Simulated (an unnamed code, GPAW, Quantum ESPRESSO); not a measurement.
# Monolayer Ta2CS2: surface electronic structure, part 2 of 8

Wanted: the bands by layer, the work function or ionisation potential, and valence spectra of monolayer Ta2CS2. Spin–orbit coupling is left out of the bands unless a step names it.

unnamed code, Quantum ESPRESSO 7.5 and GPAW 26.7.0; DFT, LDA, plane-wave PAW, default files, scalar-relativistic (the session's first sound run).

So far, work function, upper face (eV): step 3 (relaxing the atoms) 5.67.

## Step 4: Bands by layer

The main run: bands along the zone's path, the projected DOS and the planar potential.

File input.yaml:

```yaml
crystal:
  lattice:
    - [3.2878428234, 3.0e-10, 0.0]
    - [-1.6439214119, 2.8473554085, 0.0]
    - [0.0, 0.0, 20.5718198144]
  atoms:
    - { symbol: S, position: [0.3333333333, 0.6666666667, 0.6325803877] }
    - { symbol: Ta, position: [0.0, 0.0, 0.5558094021] }
    - { symbol: C, position: [0.6666666667, 0.3333333333, 0.5] }
    - { symbol: Ta, position: [0.3333333333, 0.6666666667, 0.4441905979] }
    - { symbol: S, position: [0.0, 0.0, 0.3674196123] }
kpoints:
  mp_grid: { grid: [12, 12, 1] }
scf:
  occupations: { method: fermi_dirac, width: 0.05 }
  n_extra_bands: 8
hamiltonian:
  xc: lda
  pseudopotentials: { kind: paw }
output:
  forces: true
  write_potential: true
  volumetric_format: []
  efg: { contact_densities: true }
  dos:
    projected: true
    de: 0.05
    e_range: [-30, 12]
    method: { smearing: { sigma: 0.15, scheme: gaussian } }
  eigenstates:
    kpoints:
      - [0.33333333, 0.33333333, 0.0]
      - [0.31666667, 0.31666667, 0.0]
      - [0.3, 0.3, 0.0]
      - [0.28333333, 0.28333333, 0.0]
      - [0.26666667, 0.26666667, 0.0]
      - [0.25, 0.25, 0.0]
      # [... 40 more points ...]
      - [0.36666667, 0.26666667, 0.0]
      - [0.35, 0.3, 0.0]
    e_range: [-8.0, 4.0]
    unfold:
      supercell_matrix: [[1, 0, 0], [0, 1, 0], [0, 0, 1]]
      layers:
        axis: 3
        edges: [0.172979, 0.448268, 0.448368, 0.551632, 0.551732, 0.82702]
```

The run is started by

```bash
dft run input.yaml --threads 4 --pin off --max-ram 12288MiB --backend cpu --events-out ev --progress --plain --runs-dir out
```

Numbers of over 12 decimals in the logs are rounded to 6 here.

Log:

```text
[...]
Crystal: 5 atoms, lattice volume = 192.586 Å³
Basis set: ecut = 420 eV, 3837 PW (Γ)
Bands: 29, of which v1, the nominal top of the filled ones, is band 21 counted from 1 (20 counted from 0)
Symmetry: 12 space group operations
[...]
k-points: 19 of 144
[...]
SCF iter   1: F=—  HF=-21352.236169 eV  |F-HF|=—  |Δ(HF+E_count)|=         —  Δρ=6.90e-3  dr2=4.23e-1  ethr=1.77e-3  ⟨swp⟩=8.7  Hψ=3325  notcnv=0  defer=13
[...]
SCF iter   6: F=-21352.182218 eV  HF=-21352.182218 eV  |F-HF|=1.68e-7  |Δ(HF+E_count)|=   1.53e-6  Δρ=7.59e-6  dr2=7.96e-8  ethr=2.38e-10  ⟨swp⟩=20.4  Hψ=5852  notcnv=0
SCF 1 converged in 6 iterations: F = -21352.182218 eV  dr2 = 7.96e-8
[...]
SCF converged after 6 iterations
Free energy (F): -21352.182218 eV
[...]
Internal energy: -21352.165936 eV  (E = F + TS)
E sigma→0 (E₀):  -21352.174077 eV
Entropy (-TS):   -0.016283 eV (-3.257 meV/atom)
Fermi energy:    1.879277 eV
[...]
--- Forces (eV/Å), atoms counted from 1 ---
  atom   1  S      0.00000000     0.00000000     0.12943394
  atom   2  Ta     0.00000000    -0.00000000     0.09574254
  atom   3  C     -0.00000000     0.00000000     0.00000000
  atom   4  Ta    -0.00000000     0.00000000    -0.09574254
  atom   5  S     -0.00000000     0.00000000    -0.12943394
  max |Σ_I F_I| component: 2.31e-18 eV/Å
[...]
atom   1  S  V_zz =    -3.136323   η = 0.0000   by run symmetry: allowed
            electrostatic potential = -1628.623980 V   contact ρ = 19606.276272 e/Å³
  atom   2  Ta V_zz =    -9.276442   η = 0.0000   by run symmetry: allowed
            electrostatic potential = -14479.166389 V   contact ρ = 8123666.048568 e/Å³
  atom   3  C  V_zz =    +0.114410   η = 0.0000   by run symmetry: allowed
            electrostatic potential = -409.204289 V   contact ρ = 852.399983 e/Å³
  atom   4  Ta V_zz =    -9.276442   η = 0.0000   by run symmetry: allowed
            electrostatic potential = -14479.166389 V   contact ρ = 8123666.048568 e/Å³
  atom   5  S  V_zz =    -3.136323   η = 0.0000   by run symmetry: allowed
            electrostatic potential = -1628.623980 V   contact ρ = 19606.276272 e/Å³
--- Band table (eV; the first three rows and the last of 19) ---
  k-point 0: bands = [... 17 lower, -0.0378, 0.9661, 0.9661, 1.6201, 1.6201, 2.0074, 3.7742, 3.7742, ... 4 higher]
  k-point 1: bands = [... 17 lower, 0.1059, 0.4096, 0.5380, 1.3674, 1.9811, 2.4061, 3.7580, 3.9427, ... 4 higher]
  k-point 2: bands = [... 17 lower, -0.4734, 0.1594, 0.2248, 0.8118, 2.3199, 2.8735, 3.8334, 4.5062, ... 4 higher]
  k-point 18: bands = [... 17 lower, -1.7868, -1.5045, -1.5045, 2.6180, 2.6180, 2.8423, 4.9706, 4.9706, ... 4 higher]
```

Wall time 6.4 s (4 threads of Arm Neoverse V2, shared host); peak memory 0.6 GiB.

This step gave:

```
free energy                                    : -21352.1822 eV
energy at zero smearing                        : -21352.1741 eV
share of occupied states in no projected shell : 0.009 of the occupied states in the window
DOS at the Fermi level                         : 1.829 states/eV/cell
```

A(k,E), total over k along the path and E. Zero: Fermi level.

Values in eV⁻¹, 12 rows by 16 columns, each cell a mean:
```
1.42 1.94 2.09 2.81 3.12 1.95 0.84 1.54 2.22 1.73 1.08 1.54 2.04 1.55 1.26 1.34
0.54 0.59 0.26 0.77 1.24 1.81 2.71 2.21 1.27 1.60 2.41 2.18 1.59 1.77 1.88 0.41
2.32 0.53 0.16 0.13 0.51 1.04 0.37 0.77 1.52 1.45 0.63 0.13 0.10 0.10 0.26 2.28
0.40 1.61 1.88 1.74 1.44 1.72 2.82 2.12 0.72 0.17 0.09 0.07 0.07 0.08 0.59 0.57
0.07 0.10 0.20 0.44 0.89 1.37 2.25 1.94 1.24 0.47 0.19 0.19 0.23 0.86 0.54 0.08
0.09 0.12 0.29 1.20 2.05 2.76 1.97 2.37 2.66 2.82 2.88 2.37 2.14 0.67 0.14 0.09
0.73 1.40 2.27 2.63 2.33 1.54 1.37 1.47 1.93 2.01 1.50 1.75 1.92 2.59 1.67 0.75
4.36 3.42 1.85 0.95 1.53 1.36 1.06 1.15 1.52 1.07 0.97 1.14 0.81 1.02 2.96 4.34
0.76 1.90 2.81 2.47 1.32 0.65 0.51 0.52 0.99 2.15 2.91 2.99 3.33 3.33 2.48 0.82
2.23 1.66 1.43 1.56 1.12 1.51 1.68 1.65 1.25 1.17 1.25 1.21 1.18 1.13 1.24 2.22
1.49 1.15 1.03 0.87 1.15 0.47 0.15 0.23 0.90 1.08 0.95 0.24 0.14 0.17 0.60 1.45
0.08 0.10 0.07 0.06 0.11 0.67 0.96 0.89 0.28 0.07 0.17 0.89 0.94 0.97 0.64 0.09
```
Columns: k along the path (Å⁻¹) from 0 to 3.01; rows upwards: E (eV) from -7.7 to 3.07.

A(k,E), top over k along the path and E. Zero: Fermi level.

Values in eV⁻¹, 12 rows by 16 columns, each cell a mean:
```
0.45 0.60 0.64 0.90 1.01 0.60 0.27 0.48 0.70 0.56 0.35 0.44 0.55 0.43 0.40 0.43
0.15 0.16 0.08 0.24 0.39 0.57 0.82 0.68 0.40 0.50 0.72 0.64 0.47 0.51 0.51 0.12
0.64 0.16 0.05 0.04 0.16 0.33 0.12 0.25 0.48 0.44 0.18 0.04 0.03 0.03 0.07 0.63
0.11 0.46 0.56 0.53 0.46 0.58 1.00 0.73 0.24 0.06 0.03 0.02 0.02 0.03 0.18 0.16
0.02 0.03 0.06 0.14 0.28 0.45 0.64 0.60 0.41 0.16 0.07 0.07 0.09 0.29 0.17 0.02
0.03 0.05 0.12 0.49 0.83 1.02 0.77 0.89 1.01 1.06 1.09 0.91 0.82 0.26 0.05 0.03
0.29 0.56 0.93 1.08 0.91 0.62 0.56 0.60 0.76 0.81 0.61 0.72 0.80 1.08 0.70 0.30
1.61 1.33 0.78 0.37 0.57 0.53 0.45 0.46 0.58 0.41 0.35 0.39 0.27 0.35 1.11 1.60
0.28 0.57 0.84 0.75 0.31 0.12 0.11 0.11 0.20 0.63 0.93 0.80 0.87 0.90 0.74 0.31
0.80 0.55 0.45 0.39 0.24 0.30 0.30 0.31 0.26 0.25 0.34 0.46 0.49 0.45 0.41 0.78
0.28 0.23 0.18 0.17 0.29 0.12 0.04 0.06 0.24 0.26 0.21 0.07 0.05 0.06 0.15 0.28
0.02 0.02 0.02 0.02 0.03 0.18 0.26 0.24 0.07 0.02 0.04 0.21 0.23 0.23 0.15 0.02
```
Columns: k along the path (Å⁻¹) from 0 to 3.01; rows upwards: E (eV) from -7.7 to 3.07.

A(k,E), middle over k along the path and E. Zero: Fermi level.

Ten even steps from '_' (0.02 eV⁻¹) to '@' (1.87 eV⁻¹), each cell a mean:
```
======::--::++##**==--......----++++==::::::==**==....--====
____--++==++++==++====--::--++==::....__..========**--..____
__..::______..--..--++##@@##++--------++####++====++**--____
..::____________--..____________..----==--__________..++++..
##::______________::..______..--------..________________--%%
--****--..__________::--::--------..____________________::--
____..==++==------::::==++==::________________________..::__
__________::--==------::--::--..____________________::..____
____________________..**####::::::________________::..______
________________..::++::..::++======--::....::::..__________
____________......==--::--::::::..::--====--::::..__________
______....::..::--....::..::..::::........::::::::::..______
......::::::::::::::::______..::::..::..__________..::......
##**==::::..__..::::....__....::....__..::__________..--++##
--====--..__..::::______________......__..--++++++++++++==--
____..==******--....____________..==++**##%%%%%%@@@@%%--____
::--++======--==++++**%%@@@@**++++----****======--::::++==::
..::::::--==--::--==++--::--==++====++--......__......::::..
@@++::..--**##%%--..____________::----________________..==@@
..==++++--..____--::__________::--::::==::____________::==::
__________________..----------::________::--______..----____
________________________..________________..======--..______
```
Columns: k along the path (Å⁻¹) from 0 to 3.01; rows upwards: E (eV) from -7.7 to 3.07.

Peaks of A(k,E) at the labelled points: for each region the eleven nearest the zero at most, each over 6 % of that point's highest, and the highest may be left out; weight and spread sum the levels within three half widths or 0.3 eV, so near peaks share levels. Peaks of the spectral function, the first 40 of 77 rows:

```csv
point,weight on,E (eV),A (1/eV),weight near the peak,rms spread of levels (eV)
K,total,-6.06,6.418,2,0
K,total,-5.18,6.361,2,0.015
K,total,-3.68,8.377,5,0.165
K,total,-3.38,7.265,4,0.141
K,total,0.74,6.925,3,0.106
K,total,0.94,4.313,3,0.106
K,total,3.1,6.494,2,0
K,top,-6.06,1.141,0.347,0
K,top,-5.18,2.727,0.866,0.015
K,top,-3.66,3.1,1.857,0.158
K,top,-3.38,3.036,1.649,0.141
K,top,0.74,1.778,0.826,0.11
K,top,0.96,1.312,0.826,0.11
K,top,3.1,2.071,0.636,0
K,middle,-6.06,4.132,1.304,0
K,middle,-5.18,0.904,0.267,0.015
K,middle,-3.78,2.47,0.99,0.061
K,middle,-3.4,1.196,0.701,0.139
K,middle,0.74,3.361,1.345,0.098
K,middle,3.1,2.342,0.724,0
Γ,total,-7.18,3.185,1,0
Γ,total,-5.14,6.402,2,0
Γ,total,-3.78,3.277,1,0
Γ,total,-2.32,6.582,2,0
Γ,total,-1.92,3.689,1,0
Γ,total,-0.92,6.596,2,0
Γ,total,-0.26,6.767,2,0
Γ,total,0.12,3.694,1,0
Γ,total,1.9,7.498,3,0.068
Γ,top,-7.18,0.871,0.274,0
Γ,top,-5.14,1.087,0.337,0
Γ,top,-3.78,1.433,0.441,0
Γ,top,-2.32,2.742,0.838,0
Γ,top,-1.92,1.412,0.382,0
Γ,top,-0.92,1.655,0.491,0
Γ,top,-0.26,2.691,0.809,0
Γ,top,0.12,1.138,0.296,0
Γ,top,1.9,2.34,0.896,0.065
Γ,middle,-7.18,1.438,0.451,0
Γ,middle,-5.14,4.223,1.325,0
```

The DOS has structure finer than the step of the table below, so its rows give means over 1 eV, whole bins alone (the curve runs from -16.4 to 4.12 eV). Peaks (eV: height): total -4.8: 7.32, -2.5: 4.94, 2.5: 4.73, 3.2: 6.76; S 3p -5.6: 1.37, -4.9: 2.30, -2.5: 3.15, 3.2: 1.30; Ta 5d -5.7: 1.14, -4.8: 2.81, 2.5: 3.52, 3.2: 4.81; C 2p -6.3: 0.769, -5.7: 0.877, -4.8: 2.20, 2.4: 0.486; S 3s -12.6: 3.14, -11.7: 0.651.

* holds the states left over by the projection beside any projected weight of its own. The DOS by E, zero at the Fermi level; means over each step; 7 of 8 lines; values in states/eV/cell:

```csv
E (eV),total,S 3p,Ta 5d,C 2p,S 3s,C 2s,Ta 6s
-15,0.0259,3.7e-4,1.2e-5,2.5e-5,0.0111,0.00227,0.0121
-14,0.679,0.0150,0.0104,0.00696,0.384,0.0352,0.220
-13,2.70,0.0611,0.370,0.0163,1.94,0.0476,0.237
-12,1.61,0.0137,0.316,0.00523,0.637,0.494,0.105
-11,0.984,0.00556,0.237,0.00280,0.114,0.544,0.0476
-10,0,0,0,0,0,0,0
-9,0,0,0,0,0,0,0
-8,0.0454,0.00842,0.0157,0.0125,7.9e-4,9.6e-5,0.00729
-7,1.12,0.179,0.392,0.339,0.0504,0.00834,0.137
-6,2.11,0.529,0.674,0.608,0.0820,0.0120,0.169
-5,4.44,1.42,1.61,1.17,0.0379,0.0146,0.0705
-4,3.33,1.47,1.17,0.508,0.0669,0.0178,0.0223
-3,3.90,2.32,1.11,0.229,0.0934,0.0333,0.0376
-2,3.11,1.92,0.761,0.247,0.0647,0.0281,0.0270
-1,1.45,0.589,0.675,0.134,0.00788,0.00570,0.00860
0,1.27,0.419,0.706,0.107,0.00289,0.00272,0.00558
1,1.25,0.254,0.876,0.0757,0.00273,0.00253,0.00774
2,3.30,0.280,2.50,0.308,0.0303,0.00601,0.0585
3,4.60,0.803,3.29,0.232,0.0473,0.00354,0.0808
```

Sums over each group's atoms; a table of it gives point samples, which can step over narrow peaks. The DOS of the group by E, zero at the Fermi level; 7 of 10 lines; values in states/eV:

```csv
E (eV),layer 1: S 3p,other layers: S 3p,layer 2: Ta 5d,inner group: Ta 5d,layer 3: C 2p,layer 1: S 3s,other layers: S 3s
-15,0,0,0,0,0,2.3e-5,2.3e-5
-14,0.00528,0.00528,0.00169,0.00169,0.00374,0.124,0.124
-13,0.0331,0.0331,0.167,0.167,0.0166,0.906,0.906
-12,6.7e-4,6.7e-4,0.0228,0.0228,6.9e-4,0.0329,0.0329
-11,0.00157,0.00157,0.0621,0.0621,8.6e-4,0.0436,0.0436
-10,0,0,0,0,0,0,0
-9,0,0,0,0,0,0,0
-8,5.3e-5,5.3e-5,9.8e-5,9.8e-5,1.5e-4,3.9e-6,3.9e-6
-7,0.0855,0.0855,0.188,0.188,0.313,0.0254,0.0254
-6,0.117,0.117,0.209,0.209,0.420,0.0310,0.0310
-5,0.832,0.832,0.914,0.914,1.15,0.0114,0.0114
-4,0.667,0.667,0.584,0.584,0.450,0.0388,0.0388
-3,1.17,1.17,0.575,0.575,0.247,0.0469,0.0469
-2,0.771,0.771,0.344,0.344,0.194,0.0288,0.0288
-1,0.212,0.212,0.299,0.299,0.0839,0.00355,0.00355
0,0.279,0.279,0.418,0.418,0.160,0.00109,0.00109
1,0.165,0.165,0.511,0.511,0.0974,0.00125,0.00125
2,0.119,0.119,1.47,1.47,0.347,0.0227,0.0227
3,0.405,0.405,1.51,1.51,0.163,0.0265,0.0265
4,0.146,0.146,0.588,0.588,0.0836,0.0133,0.0133
```

This run's widths, added to any smearing of the DOS itself: Gaussian 0.15 eV, Lorentzian 0.05 eV plus 0.05 an eV of depth. The intensity by binding energy, zero at the Fermi level; values in % of the maximum within 13 eV:

```csv
binding energy (eV),21.2 eV,40.8 eV,1253.6 eV,1486.7 eV,9251.7 eV
-1,0.687,0.721,0.889,0.878,0.874
0,15.5,15.3,17.9,18.0,18.2
1,25.4,25.2,30.3,30.4,30.4
2,39.2,39.0,50.0,48.4,42.4
3,56.1,55.7,71.9,69.9,62.5
4,56.5,56.4,64.8,64.2,62.0
5,77.8,77.7,79.7,79.6,79.5
6,30.1,30.7,31.2,31.2,35.2
7,18.6,19.3,19.9,20.1,24.1
8,2.76,3.19,3.71,3.71,4.39
9,0.991,1.70,2.48,2.47,2.92
10,0.669,2.37,3.94,3.89,4.63
11,1.86,12.5,19.2,18.9,21.4
12,-,16.8,34.4,33.9,42.0
13,-,20.0,56.4,55.9,74.8
14,-,5.35,17.1,16.9,25.4
15,-,1.50,4.26,4.21,6.17
16,-,0.699,1.76,1.74,2.41
```

Maxima picked by a test of local sharpness, so broad peaks and shoulders can be missing; peaks within 0.45 eV of a curve's cut are left out. Valence peaks, by row, the first 40 of 45 rows:

```csv
photon energy (eV),binding energy (eV),height (% of the maximum within 13 eV),main shell,its share (%)
21.2,6.25,29.51,Ta 5d,65.18
21.2,5.5,47.27,Ta 5d,64.19
21.2,4.75,100,Ta 5d,67.13
21.2,2.55,60.94,Ta 5d,64.53
21.2,1.25,31.64,Ta 5d,73.24
21.2,0.6,35.7,Ta 5d,82.21
21.2,0.1,20.63,Ta 5d,81.52
40.8,12.65,24.76,Ta 5d,49.29
40.8,11.55,23.76,Ta 5d,54.39
40.8,6.25,30.4,Ta 5d,62.86
40.8,5.5,47.59,Ta 5d,63.19
40.8,4.75,100,Ta 5d,66.43
40.8,2.55,60.48,Ta 5d,64.34
40.8,1.25,31.28,Ta 5d,73.33
40.8,0.6,35.35,Ta 5d,82.13
40.8,0.1,20.41,Ta 5d,81.55
1254,12.7,66.82,S 3s,74.41
1254,11.6,37.86,Ta 5d,40.04
1254,6.25,30.47,Ta 5d,74.76
1254,5.55,49.9,Ta 5d,71.74
1254,4.75,100,Ta 5d,79.19
1254,3.55,66.3,Ta 5d,64.8
1254,2.55,79.73,Ta 5d,58.18
1254,1.2,37.27,Ta 5d,74.51
1254,0.6,41.79,Ta 5d,82.84
1254,0.1,23.9,Ta 5d,83.05
1487,12.7,66.19,S 3s,73.58
1487,11.6,37.28,Ta 5d,42.06
1487,6.25,30.71,Ta 5d,76.7
1487,5.55,49.62,Ta 5d,74.61
1487,4.75,100,Ta 5d,81.9
1487,3.55,64.81,Ta 5d,68.55
1487,2.55,77.06,Ta 5d,62.25
1487,1.2,36.94,Ta 5d,77.73
1487,0.6,42.02,Ta 5d,85.2
1487,0.1,24.03,Ta 5d,85.4
9252,12.7,86.47,S 3s,73.89
9252,11.6,43.62,Ta 5d,39.82
9252,6.3,35.97,Ta 5d,72.35
9252,5.55,52.82,Ta 5d,77.64
```

From the Fermi level. Planar mean, electrostatic potential against z:

```csv
z (Å),"planar mean, electrostatic potential (eV)"
0.0,5.67
0.5,5.67
1.0,5.67
1.5,5.67
2.0,5.67
2.5,5.67
3.0,5.67
3.5,5.67
4.0,5.67
4.5,5.67
5.0,5.66
5.5,5.60
6.0,5.33
6.5,3.94
7.0,-2.17
7.5,-7.07
8.0,-7.06
8.5,-8.49
9.0,-16.3
9.5,-13.7
10.0,-10.2
10.5,-10.3
11.0,-12.7
11.5,-16.7
12.0,-9.53
12.5,-6.78
13.0,-7.31
13.5,-3.30
14.0,3.54
14.5,5.23
15.0,5.59
15.5,5.66
16.0,5.67
16.5,5.67
17.0,5.67
17.5,5.67
18.0,5.67
18.5,5.67
19.0,5.67
19.5,5.67
20.0,5.67
```

(Part 2 of 8 ends here.)

[Logs are printed without paths, hosts, clocks, repeated set-up lines and the standing remarks that a program may print on its own settings, such as how far it seeks lower states.]

[Hosts, paths, dates, database ids (printed as entryN), source tags and the programs' standing remarks are cut or masked in the printed files.]

[Maps of the electrostatic potential energy from the unnamed code leave out the sawtooth potential of an applied field or a dipole correction, so their vacuum need not be flat; work functions include it.]
